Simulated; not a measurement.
# Ru_C in C (Fd-3m), charge 0, part 2 of 2

Aim: the structure, spin and electronic states of Ru_C in C (Fd-3m) with charge 0. The model is a cell of 128 host atoms with 1 C taken out and 1 Ru put in.

Plane-wave PAW DFT, PBEsol; relaxation and single points of a defect supercell.

So far: The structure; Geometry, PBEsol.

## Step 3: Single point

Level of this step: plane-wave PAW DFT, PBEsol; single point of a neutral defect supercell on the structure relaxed with PBEsol; PAW set soft_1.

The relaxed structure is kept and the sampling changed to a 2×2×2 shifted mesh. This run also reports how far each state near the gap is spread.

The sampling is now a 2×2×2 shifted mesh.

q0.point/input.yaml reads:

```yaml
crystal:
  checkpoint: "../q0.relax.run"
  host: checkpoint
basis:
  ecutwfc: 420
  xc_grid: 2
hamiltonian:
  xc: pbesol
  pseudopotentials: { kind: paw, paw: { folder: soft_1 }, xc_functional: pbe }
kpoints:
  mp_grid: { grid: [2, 2, 2], shift: [0.5, 0.5, 0.5] }
scf:
  occupations: { method: fermi_dirac, width: 0.01 }
  max_iter: 100
output:
  forces: true
  eigenvalues: true
  charged_corrections:
    epsilon: 5.87
    static_epsilon: 5.87
    defect_position: [0.5, 0.5, 0.5]
  eigenstates: { localisation: true }
  populations: true
  band_densities: [{ bands: [v1, v1] }, { bands: [c1, c1] }]
  write_density: true
  write_potential: true
  volumetric_format: npy
checkpoint:
  read: "../q0.relax.run"
  write: "../q0.point.run"
  compress: false
  write_wavefunctions: false
  write_every: 100000
```

Command:

```console
dft run input.yaml --threads 4 --pin off --max-ram 7536MiB --backend cpu --events-out ev --progress --plain --runs-dir out
```

Numbers of over 12 decimals in the logs are rounded to 6 here.

What it wrote:

```text
[...]
Warning: the atoms were moved onto the symmetric positions of the space group found under crystal.symmetry.tolerance 1.0e-5 (fractional; [...]
Warning: checkpoint.read: the run can stay near the saved state's solution: 117 site(s) moved relative to the saved geometry (max |Δs| = 7.977e-6 fractional); [...]
crystal.checkpoint: the structure is that of <dir>, a `relax` run, at its step 8: its result, under pbesol at a charge of 0 e; 128 atoms read, 0 with a starting moment; crystal.structure_sha256 for this input is
[...]
Crystal: 128 atoms, lattice volume = 718.100 Å³
Basis set: ecut = 420 eV, 14163 PW (Γ), exchange–correlation on 144×144×144 points (8 copies of the dense FFT grid, shifted against one another)
Bands: 390, of which v1, the nominal top of the filled ones, is band 262 counted from 1 (261 counted from 0)
Symmetry: 2 space group operations
[...]
k-points: 3 of 8 (time reversal used)
[...]
iter 1 solved again at ethr=5.16e-6 eV; its pass at ethr=3.10e-3 eV (dr2=2.70e-2 eV) is discarded
[...]
SCF iter   6: F=-37134.032720 eV  HF=-37134.032720 eV  |F-HF|=3.38e-9  |Δ(HF+E_count)|=   7.12e-9  Δρ=9.08e-7  dr2=5.25e-9  ethr=1.36e-11  ⟨swp⟩=10.7  Hψ=7364  notcnv=0
SCF 1 converged in 6 iterations: F = -37134.032720 eV  dr2 = 5.25e-9
[...]
SCF converged after 6 iterations
Free energy (F): -37134.032720 eV
[...]
Internal energy: -37134.032720 eV  (E = F + TS)
E sigma→0 (E₀):  -37134.032720 eV
Fermi energy:    15.976431 eV
[...]
--- Forces (eV/Å), atoms counted from 1 ---
  atom   1  C      0.03348436     0.03384260     0.03348436
  atom   2  C     -0.03350801    -0.03429067    -0.03350801
  [... 51 atoms left out ...]
  atom  54  C     -0.15745772     0.06759983     0.06905681
  atom  55  C      0.15685789    -0.13845837    -0.06935946
  [... 22 atoms left out ...]
  atom  78  C      0.06922192    -0.15629483     0.06922192
  atom  79  C     -0.13874269     0.15646199    -0.07067495
  [... 4 atoms left out ...]
  atom  84  C      0.06905681     0.06759983    -0.15745772
  atom  85  Ru     0.07975245     0.08290116     0.07975245
  atom  86  C     -0.08176829    -0.08155533    -0.08176829
  atom  87  C      0.04404638     0.04327085    -0.00934121
  [... 21 atoms left out ...]
  atom 109  C     -0.07067495     0.15646199    -0.13874269
  [... 7 atoms left out ...]
  atom 117  C     -0.00934121     0.04327085     0.04404638
  [... 11 atoms left out ...]
  max |Σ_I F_I| component: 1.68e-7 eV/Å
--- Band table (eV) ---
[...]
[... further k-points left out ...]
--- Löwdin populations: 128 sites ---
  site symbol       q [e]
     0      C      3.9873
     1      C      3.9873
  [... 51 atoms left out ...]
    53      C      4.0792
    54      C      4.0020
  [... 22 atoms left out ...]
    77      C      4.0792
    78      C      4.0019
  [... 4 atoms left out ...]
    83      C      4.0792
    84     Ru     15.4487
    85      C      4.0819
    86      C      4.0011
  [... 21 atoms left out ...]
   108      C      4.0019
  [... 7 atoms left out ...]
   116      C      4.0011
  [... 11 atoms left out ...]
  spilling = 0.003273 (of n_electrons = 524.000000)
--- Band densities, each state counted as filled ---
  window                                       electrons  max residual (eV)  cut levels
  bands: [v1, v1]                               2.000000             2.3e-9           1
  bands: [c1, c1]                               2.000000             1.6e-4           0
```

Elapsed: 87 s, on 4 threads of Arm Neoverse V1, shared host; peak memory 4 GiB.

Under PBEsol at a 2×2×2 shifted mesh the largest force component on this structure is 0.16 eV/Å, so it isn't at rest in these settings.

States next to the filling edge at the first k-point, on the run's own zero (eigenstates.tsv). The participation number counts the atoms that a state is spread over, of 128; bands count from 0.

```csv
spin,band,energy (eV),occupation,participation,largest share on,share
both,256,12.678,2.00,28.6,C86,0.10
both,257,13.108,2.00,111.4,Ru85,0.03
both,258,13.540,2.00,122.4,Ru85,0.02
both,259,13.541,2.00,122.4,Ru85,0.02
both,260,14.240,2.00,2.5,Ru85,0.63
both,261,14.240,2.00,2.5,Ru85,0.63
both,262,17.728,0.00,11.9,Ru85,0.23
both,263,17.887,0.00,15.9,Ru85,0.19
both,264,17.887,0.00,15.9,Ru85,0.19
both,265,18.402,0.00,117.8,C55,0.01
both,266,18.402,0.00,117.8,C60,0.01
```

Under PBEsol at the first k-point of a 2×2×2 shifted mesh, the highest filled state is spread over 2 of 128 atoms, and the lowest empty one, 3.49 eV above it, is spread over 12 of 128 atoms.

Löwdin populations of the atoms near the centre, and their excess over far atoms of the same element, which can also hold differences between inequivalent host sites (the log counts sites from 0):

```csv
atom,distance from the centre (Å),electrons,excess
Ru85,0.01,15.449,-
C86,1.80,4.082,0.095
C78,1.81,4.079,0.092
C54,1.81,4.079,0.092
C84,1.81,4.079,0.092
C79,2.56,4.002,0.015
C109,2.56,4.002,0.015
C87,2.56,4.001,0.014
```

Smooth density of the highest filled band in the ac plane at fractional y = 0.500, through the centre, with atoms of C and Ru within 0.45 Å of it.

Ten steps, logarithmic in the rise over the least value, from '_' (0.00 Å⁻³) to '@' (0.56 Å⁻³), each cell a mean:
```
....________________________..__________________________
....____________________________________________________
________________________________________________________
______......______________......________________________
______....::::____________..::....______________________
____________::::..________::::..________________________
____________--==--..______::==--..______________________
____________::----..__......::--::..____________________
____________......__..------........____________________
____________::::__..--++****++--..__..::..______________
______....__::--::..--**%%@@%%##==..::----__....________
....____....::==--..::++%%@@@@%%**--..--==::::..______..
__________......::....==##%%@@@@##==....::::....________
______________________::==**##%%##++::__________________
________________________..--==++++--::__________________
______________________________..::..____________________
________________________..::--::____::----..____________
__________________________::====::..::====::____________
__________________________..::::::....::::..::..________
__________________________......____________::..________
____________________________....____________....________
________________________________________________________
____________________________________________________....
____________________________....____________________....
```
Columns run along a (10.1 Å), rows up along c (10.1 Å). Atoms in or near the plane, at fractional coordinates: C at (0.00, 0.00), C at (0.00, 0.25), C at (0.00, 0.50), C at (0.00, 0.75), C at (0.25, 0.00), C at (0.25, 0.25), C at (0.24, 0.50), C at (0.24, 0.75), C at (0.50, 0.00), C at (0.50, 0.24), Ru at (0.50, 0.50), C at (0.50, 0.75), C at (0.75, 0.00), C at (0.75, 0.24) and more.

Smooth density of the lowest empty band in the ac plane at fractional y = 0.500, through the centre, with atoms of C and Ru within 0.45 Å of it.

Ten steps, logarithmic in the rise over the least value, from '_' (0.00 Å⁻³) to '@' (0.24 Å⁻³), each cell a mean:
```
::__________....________..::::::..________________..::--
..__....__________________........__________________..::
__..----..____..........__..::::________________________
__..====--__..::----::..__..::----..____________________
__..--==--__..::::::::......::--==::..__________________
............::..__________..::::::........______________
__..______::----::::----::::----::..______..____________
________..--------==++++++==--------::____..____________
__..::....::--::--==++******++--::----::__..::__________
__..----..::--::--++++**####**====------::..----..__....
....--==--::------====**@@%%%%**====------::--==::....::
::::..::::..::::::====**@@@@@@@@**++==----::..::::..::::
..........__......--==**##%%@@@@####++==::............::
____________........--++**##%%@@####**==::__....________
______________::::....--==++++==++****++--__..::..______
______________..::::..__::======++++++==::__::--::..____
____....__________::::..__..::--====----::__::--::______
______________..____..::....::--::::::----..::::::____..
______________________......::------------::......______
____________________________..::::::::::::......________
____....__________________..::----..______..--==--..____
__......________....______..::--==::..____..--====::____
____....__________________............__......::::..____
__________________________..::..__________....______..::
```
Columns run along a (10.1 Å), rows up along c (10.1 Å). Atoms in or near the plane, at fractional coordinates: C at (0.00, 0.00), C at (0.00, 0.25), C at (0.00, 0.50), C at (0.00, 0.75), C at (0.25, 0.00), C at (0.25, 0.25), C at (0.24, 0.50), C at (0.24, 0.75), C at (0.50, 0.00), C at (0.50, 0.24), Ru at (0.50, 0.50), C at (0.50, 0.75), C at (0.75, 0.00), C at (0.75, 0.24) and more.

Electrostatic potential energy in the ac plane at fractional y = 0.500, through the centre, with atoms of C and Ru within 0.45 Å of it. With pseudopotentials it is smooth inside the atoms' cores, unlike the true potential.

Values in eV, 13 rows by 16 columns, each cell a mean:
```
-24   2  13  -1 -24   2  13  -1 -24   2  13  -1 -25   1  13  -1
  3  -3  11  12   4  -2  11  12   3  -4  11  12   4  -3  11  12
-14  -6   1 -24 -14  -6   2 -21 -17  -6   2 -20 -15  -7   1 -21
-34   2  12 -12 -31   4  12  -8 -32   0  12 -11 -34   1  12 -11
  2   3  13  11   1   7  11  10   6   2  11  13   4   2  13  13
 -6 -11   2 -11  -5   1  -6 -35 -19  -2   3  -9  -7 -11   1 -10
-38   1   8 -25 -36   5   2 -42 -50 -18  10 -17 -39  -1   9 -21
 -2   5  14  11  -2   6  13   2 -21 -10  12  12  -1   4  14  11
  0 -12   5   1   0 -11   6   4   6   0   8   4   1 -11   5   1
-34   1   6 -27 -34   1   6 -27 -32  -1   4 -25 -34   0   6 -27
-12   4  14   7 -12   4  14   5 -15   2  13   6 -15   1  14   7
  3  -8   8   9   3  -9   8   9   2  -8   9   9   3  -8   8   9
-25  -2   3 -27 -25  -2   3 -27 -25  -3   3 -27 -24  -3   2 -27
```
Columns run along a (10.1 Å; values clipped at the 3rd and 97th percentile), rows up along c (10.1 Å). Atoms in or near the plane, at fractional coordinates: C at (0.00, 0.00), C at (0.00, 0.25), C at (0.00, 0.50), C at (0.00, 0.75), C at (0.25, 0.00), C at (0.25, 0.25), C at (0.24, 0.50), C at (0.24, 0.75), C at (0.50, 0.00), C at (0.50, 0.24), Ru at (0.50, 0.50), C at (0.50, 0.75), C at (0.75, 0.00), C at (0.75, 0.24) and more.

## Step 4: Results

| Property | Result |
| --- | --- |
| charge | 0 |
| total moment | none, the run has no spin polarisation |
| energy gained in the first finished relaxation of this state as set up | 16.31 eV, from the randomly displaced start |
| largest displacement from the ideal sites | 0.27 Å |
| neighbours of Ru85 | C 1.81, C 1.81, C 1.81, C 1.81, C 2.56, C 2.56, C 2.56, C 2.56, C 2.56, C 2.56, C 2.56, C 2.56, C 2.56, C 2.57 Å |
| move of Ru85 off its site | 0.01 Å |
| highest filled state at the first k-point | spread over 2 of 128 atoms |
| lowest empty state at the first k-point | 3.49 eV above it, spread over 12 of 128 atoms |

**Reading.** At charge 0 the cell relaxes by 16.31 eV from its start (a figure that depends in part on that start) in its first finished relaxation; after the last one (PBEsol) atoms stand up to 0.27 Å from the ideal sites; at the first k-point the highest filled state is spread over 2 of 128 atoms and the lowest empty one lies 3.49 eV above it. place-levels (PBEsol) holds charge 0 at 0 μB (lowest) and 2 μB (3.10 eV over the lowest), and puts (+1/0) at 0.00 eV (with band filling) and (0/−1) at 4.11 eV (with band filling) above the valence top, with a gap of 4.02 eV. The energy fell by 16.309 eV from the randomly displaced start; against the sites as typed, C54 ends farthest off, by 0.27 Å, once the mean shift is taken out. What this leaves open: PBEsol makes the gap too small and tends to spread out bound carriers; spin–orbit coupling, which can matter with heavy atoms, is left out; force components of up to 0.16 eV/Å remain in a run at the final settings.

[Logs are printed without paths, hosts, clocks, repeated set-up lines and the standing remarks that a program may print on its own settings, such as how far it seeks lower states.]

[Hosts, paths, dates, database ids (printed as entryN), source tags and the programs' standing remarks are cut or masked in the printed files.]

[A defect's name tells the site on which it was built; relaxed atoms can leave that site.]

[For some hosts the program warned that the k-mesh of the response run may be too coarse for force constants and the static dielectric constant; such warnings are not shown here.]
